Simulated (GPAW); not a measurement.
# Quasiparticle gap of TlBiS2 (R-3m) in GPAW

Aim: the G0W0 gap of TlBiS2 (R-3m) on LDA, step by step.

Method: LDA and many-body steps on it, plane waves, in GPAW 26.7.0.

This is a report of a sequence of runs, with most program output left out.

## Step 1: Starting point

The structure is trigonal, space group R-3m (No. 166). The conventional cell has a = 4.104 Å, b = 4.104 Å, c = 21.872 Å, α = 90.00°, β = 90.00°, γ = 120.00°. Nearest to Tl lie 6 S at 3.16 Å. Bi has 6 S at 2.83 Å nearest. Nearest to S lie 3 Bi at 2.83 Å and 3 Tl at 3.16 Å. Farther neighbours and most contacts between anions are not listed.

Coordinates:

```
Tl Bi S
1.0
     2.05205    1.18475    7.29067
    -2.05205    1.18475    7.29067
     0.00000   -2.36950    7.29067
Tl Bi S
1 1 2
Direct
  0.50000 0.50000 0.50000
  0.00000 0.00000 0.00000
  0.26240 0.26240 0.26240
  0.73760 0.73760 0.73760
```

The cell and positions come from the Crystallography Open Database and are kept as given unless a step says otherwise. Spin-orbit coupling is left out unless a step names it.

## Step 2: Ground state

This step: GPAW 26.7.0; DFT, LDA, plane waves, PAW.

The ground-state density comes first.

File run.py:

```python
import json
import numpy as np
from gpaw.mpi import world
from ase import Atoms
from gpaw import GPAW, PW, FermiDirac

atoms = Atoms(['Tl', 'Bi', 'S', 'S'],
    cell=[[2.0520500000, 1.1847516199, 7.2906666667],
      [-2.0520500000, 1.1847516199, 7.2906666667],
      [0.0000000000, -2.3695032398, 7.2906666667]],
    scaled_positions=[[0.5000000000, 0.5000000000, 0.5000000000],
      [0.0000000000, 0.0000000000, 0.0000000000],
      [0.2624000000, 0.2624000000, 0.2624000000],
      [0.7376000000, 0.7376000000, 0.7376000000]],
    pbc=(True, True, True))
calc = GPAW(mode=PW(450),
    xc='LDA',
    kpts={'size': (6, 6, 6), 'gamma': True},
    occupations=FermiDirac(0.001),
    nbands=-8,
    convergence={'density': 1e-6, 'bands': -3},
    maxiter=100,
    txt='gs.txt')
atoms.calc = calc
res = {'energy': atoms.get_potential_energy()}
kpts = calc.get_ibz_k_points()
res['kpts'] = kpts
res['eigenvalues'] = [calc.get_eigenvalues(kpt=k) for k in range(len(kpts))]
res['n_electrons'] = calc.get_number_of_electrons()
calc.write('gs.gpw')

if world.rank == 0:
    with open('result.json', 'w') as f:
        json.dump(res, f, default=lambda x: x.tolist())
```

On the command line:

```console
$ mpirun -n 4 gpaw python run.py
```

Elapsed: 31 s, on 4 MPI ranks of AMD EPYC 7R43, shared host; peak memory 1.1 GiB.

Numbers from this step:

| Item | Value |
| --- | --- |
| total energy | -19.49 eV |
| gap | 0.1919 eV |
| k of the valence top | 0, 0, 0 |
| k of the conduction bottom | 0, 0, 0 |
| least direct gap | 0.1919 eV |

The gap is direct, at Γ.

## Step 3: Bands along the symmetry lines

Levels along a band path, at the cheap level, show where the edges lie and whether the meshes to come will hold them.

File run.py:

```python
import json
import numpy as np
from gpaw.mpi import world
from gpaw import GPAW

path = [[0.000000, 0.000000, 0.000000],
    [0.062500, 0.062500, 0.062500],
    [0.125000, 0.125000, 0.125000],
    [0.187500, 0.187500, 0.187500],
    [0.250000, 0.250000, 0.250000],
    [0.312500, 0.312500, 0.312500],
    [0.375000, 0.375000, 0.375000],
    [0.437500, 0.437500, 0.437500],
    [0.500000, 0.500000, 0.500000],
    [0.539466, 0.460534, 0.500000],
    [0.578932, 0.421068, 0.500000],
    [0.618398, 0.381602, 0.500000],
    [0.657864, 0.342136, 0.500000],
    [0.697330, 0.302670, 0.500000],
    [0.736796, 0.263204, 0.500000],
    [0.776263, 0.223737, 0.500000],
    [0.815729, 0.184271, 0.500000],
    [0.500000, -0.184271, 0.184271],
    [0.500000, -0.161237, 0.161237],
    [0.500000, -0.138204, 0.138204],
    [0.500000, -0.115170, 0.115170],
    [0.500000, -0.092136, 0.092136],
    [0.500000, -0.069102, 0.069102],
    [0.500000, -0.046068, 0.046068],
    [0.500000, -0.023034, 0.023034],
    [0.500000, 0.000000, 0.000000],
    [0.437500, 0.000000, 0.000000],
    [0.375000, 0.000000, 0.000000],
    [0.312500, 0.000000, 0.000000],
    [0.250000, 0.000000, 0.000000],
    [0.187500, 0.000000, 0.000000],
    [0.125000, 0.000000, 0.000000],
    [0.062500, 0.000000, 0.000000],
    [0.000000, 0.000000, 0.000000],
    [0.042767, -0.042767, 0.000000],
    [0.085534, -0.085534, 0.000000],
    [0.128301, -0.128301, 0.000000],
    [0.171068, -0.171068, 0.000000],
    [0.213835, -0.213835, 0.000000],
    [0.256602, -0.256602, 0.000000],
    [0.299369, -0.299369, 0.000000],
    [0.342136, -0.342136, -0.000000],
    [0.657864, 0.000000, 0.342136],
    [0.638131, 0.000000, 0.361869],
    [0.618398, 0.000000, 0.381602],
    [0.598665, 0.000000, 0.401335],
    [0.578932, 0.000000, 0.421068],
    [0.559199, 0.000000, 0.440801],
    [0.539466, 0.000000, 0.460534],
    [0.519733, 0.000000, 0.480267],
    [0.500000, 0.000000, 0.500000],
    [0.437500, 0.000000, 0.437500],
    [0.375000, 0.000000, 0.375000],
    [0.312500, 0.000000, 0.312500],
    [0.250000, 0.000000, 0.250000],
    [0.187500, 0.000000, 0.187500],
    [0.125000, 0.000000, 0.125000],
    [0.062500, 0.000000, 0.062500],
    [0.000000, 0.000000, 0.000000]]
calc = GPAW('gs.gpw').fixed_density(kpts=path,
    symmetry='off',
    nbands=30,
    convergence={'bands': 26},
    txt='bands.txt')
res = {}
kpts = calc.get_ibz_k_points()
res['kpts'] = kpts
res['eigenvalues'] = [calc.get_eigenvalues(kpt=k) for k in range(len(kpts))]
res['n_electrons'] = calc.get_number_of_electrons()

if world.rank == 0:
    with open('result.json', 'w') as f:
        json.dump(res, f, default=lambda x: x.tolist())
```

On the command line:

```console
$ mpirun -n 4 gpaw python run.py
```

Wall time 43 s (4 MPI ranks); peak memory 1.2 GiB.

This step gave:

- gap: 0.1919 eV
- k of the valence top: 0, 0, 0
- k of the conduction bottom: 0, 0, 0
- least direct gap: 0.1919 eV

The gap is 0.192 eV, as in the run before at this level.

The electronic bands at the labelled points (eV, zero at the top of the highest filled band):

| point | band 17 | band 18 | band 19 | band 20 | band 21 | band 22 | band 23 | band 24 |
| --- | --- | --- | --- | --- | --- | --- | --- | --- |
| Γ | -2.25 | -1.65 | -1.65 | 0.00 | 0.19 | 1.80 | 1.80 | 5.34 |
| halfway | -2.02 | -1.69 | -1.69 | -0.44 | 0.74 | 1.93 | 1.93 | 4.39 |
| T | -1.75 | -1.74 | -1.74 | -0.70 | 1.15 | 2.08 | 2.08 | 3.69 |
| halfway | -2.55 | -2.30 | -1.33 | -1.17 | 2.11 | 2.33 | 2.85 | 3.96 |
| H2 | -3.50 | -2.42 | -1.67 | -1.26 | 2.22 | 2.25 | 3.51 | 3.59 |
| jump to H0 | -3.50 | -2.42 | -1.67 | -1.26 | 2.22 | 2.25 | 3.51 | 3.59 |
| halfway | -3.69 | -2.73 | -1.10 | -0.98 | 1.75 | 2.08 | 3.38 | 3.94 |
| L | -2.93 | -2.26 | -2.11 | -2.00 | 2.29 | 2.63 | 3.27 | 4.13 |
| halfway | -2.40 | -1.79 | -1.46 | -0.98 | 1.86 | 2.12 | 2.73 | 4.14 |
| Γ | -2.25 | -1.65 | -1.65 | 0.00 | 0.19 | 1.80 | 1.80 | 5.34 |
| halfway | -2.91 | -1.68 | -0.90 | -0.76 | 1.76 | 1.89 | 2.51 | 4.25 |
| S0 | -3.62 | -2.40 | -1.76 | -0.96 | 1.67 | 2.67 | 3.29 | 3.88 |
| jump to S2 | -3.62 | -2.40 | -1.76 | -0.96 | 1.67 | 2.67 | 3.29 | 3.88 |
| halfway | -3.28 | -2.41 | -1.88 | -0.72 | 0.98 | 2.46 | 2.98 | 4.04 |
| F | -3.53 | -1.70 | -1.64 | -0.20 | 0.33 | 1.73 | 2.30 | 4.22 |
| halfway | -2.37 | -1.76 | -1.71 | -1.16 | 2.06 | 2.73 | 2.75 | 3.94 |
| Γ | -2.25 | -1.65 | -1.65 | 0.00 | 0.19 | 1.80 | 1.80 | 5.34 |

## Step 4: Empty states on the mesh, 4×4×4 mesh, 182 bands

The sums over transitions need many empty states on a uniform mesh; this step solves for them.

File run.py:

```python
import json
import numpy as np
from gpaw.mpi import world
from gpaw import GPAW

calc = GPAW('gs.gpw').fixed_density(kpts={'size': (4, 4, 4), 'gamma': True},
    parallel={'domain': 1, 'band': 1},
    txt='nscf.txt')
calc.diagonalize_full_hamiltonian(nbands=182)
calc.write('full.gpw', mode='all')
res = {}
kpts = calc.get_ibz_k_points()
res['kpts'] = kpts
res['eigenvalues'] = [calc.get_eigenvalues(kpt=k) for k in range(len(kpts))]
res['n_electrons'] = calc.get_number_of_electrons()

if world.rank == 0:
    with open('result.json', 'w') as f:
        json.dump(res, f, default=lambda x: x.tolist())
```

On the command line:

```console
$ mpirun -n 4 gpaw python run.py
```

Wall time 55 s (4 MPI ranks); peak memory 2.7 GiB; 3.6 min of CPU time.

Numbers from this step:

- gap: 0.1919 eV
- k of the valence top: 0, 0, 0
- k of the conduction bottom: 0, 0, 0
- least direct gap: 0.1919 eV
- k points computed: 13
- lowest point of the top converged band, above the valence top: 67.1075 eV

On this mesh the gap is 0.192 eV.

## Step 5: Screening and self-energy, 4×4×4 mesh, 80 bands, screening to 48 eV

G0W0 replaces the xc potential by the self-energy, built once from these orbitals. Only a window of levels is corrected, while the sums run over the empty bands that the input names.

This step: G0W0 on LDA, plane waves, PAW.

File run.py:

```python
import json
import numpy as np
from gpaw.mpi import world
from gpaw.response.g0w0 import G0W0

gw = G0W0('full.gpw',
    filename='gw',
    kpts=[0],
    bands=(18, 22),
    ecut=48,
    nbands=80,
    integrate_gamma='WS',
    ppa=True)
gw.calculate()
res = {mode: {k: v for k, v in r.items() if k != 'sigma_eskwn'}
       for mode, r in gw.all_results.items()}

if world.rank == 0:
    with open('result.json', 'w') as f:
        json.dump(res, f, default=lambda x: x.tolist())
```

On the command line:

```console
$ mpirun -n 4 gpaw python run.py
```

Run time: 2.5 min. Hardware: 4 MPI ranks; peak memory 2.9 GiB.

Numbers from this step:

```
G0W0 gap on the points computed              : 0.2514 eV
least direct G0W0 gap on the computed points : 0.2514 eV
Z at the valence top                         : 0.7819
Z at the conduction bottom                   : 0.8034
starting gap on the mesh                     : 0.1919 eV
k of the valence top                         : 0, 0, 0
k of the conduction bottom                   : 0, 0, 0
```

The gap on the mesh goes from 0.19 eV to 0.25 eV, a correction of +0.06 eV.

Limits: finite bands, cutoff and mesh; model gap, bands may invert with spin-orbit coupling; no spin-orbit coupling. v1 is the top filled band, c1 the lowest empty one. The levels before and after the correction (eV, zero at the valence-band top of each column):

|  | conduction bottom | valence top |
| --- | --- | --- |
| Kohn-Sham | 0.19 | 0.00 |
| G0W0 | 0.25 | 0.00 |

|  | level | energy (eV) |
| --- | --- | --- |
| Kohn-Sham | Γ v2 | -1.645 |
| Kohn-Sham | Γ v1 | 0.000 |
| Kohn-Sham | Γ c1 | 0.192 |
| Kohn-Sham | Γ c2 | 1.796 |
| G0W0 | Γ v2 | -2.040 |
| G0W0 | Γ v1 | 0.000 |
| G0W0 | Γ c1 | 0.251 |
| G0W0 | Γ c2 | 2.101 |

## Step 6: Where the time went

Times are wall times on 4 MPI ranks of AMD EPYC 7R43, shared host, good to a factor of about two.

| step | time | share | memory (GiB) |
| --- | --- | --- | --- |
| ground state | 31 s | 11 % | 1.1 |
| bands along the symmetry lines | 43 s | 15 % | 1.2 |
| empty states on the mesh | 55 s | 20 % | 2.7 |
| screening and self-energy | 2.5 min | 54 % | 2.9 |

## Step 7: What came out

* LDA gap: 0.19 eV, direct
* G0W0 gap on the mesh: 0.25 eV
* GW settings: 4×4×4 mesh, 80 bands, screening to 48 eV, Godby-Needs plasmon pole
* known limits: not at the basis limit; model gap, bands may invert with spin-orbit coupling; no spin-orbit coupling

In words: G0W0 moves the gap on the mesh from 0.19 eV to 0.25 eV (+0.06 eV), with Z of 0.78 and 0.80 at the edges. Only 1 of the mesh's irreducible points was corrected, so a valley elsewhere could overtake. The dearest step here is «screening and self-energy». Bands and cutoff are finite, so the gap is not at the basis limit. The miss can reach some tenths of an eV and take either sign; the mesh is an error of its own. These stock PAW sets were not made for GW. In the G0W0 run levels were corrected at 1 k point alone, so a gap called «on the mesh» is the least over those, and an edge elsewhere would be missed. Where an edge is built on 6p states of lead, bismuth or thallium, scalar-relativistic gaps usually stand too wide, by a few tenths to over one eV. With atoms this heavy and so narrow a gap, spin-orbit coupling can invert the bands. These scalar-relativistic gaps are then model values, not to be set against experiment, and a spin-orbit change taken from DFT can't simply be added.

[Paths, hosts, dates, memory and timing lines, banners, echoed tables and standing remarks are left out of the program output.]

[Logs are printed without paths, hosts, clocks, repeated set-up lines and the standing remarks that a program may print on its own settings, such as how far it seeks lower states.]

[Runs of the session that timed out or met a known fault of the program may be left out.]

[Hosts, paths, dates, database ids (printed as entryN), source tags and the programs' standing remarks are cut or masked in the printed files.]
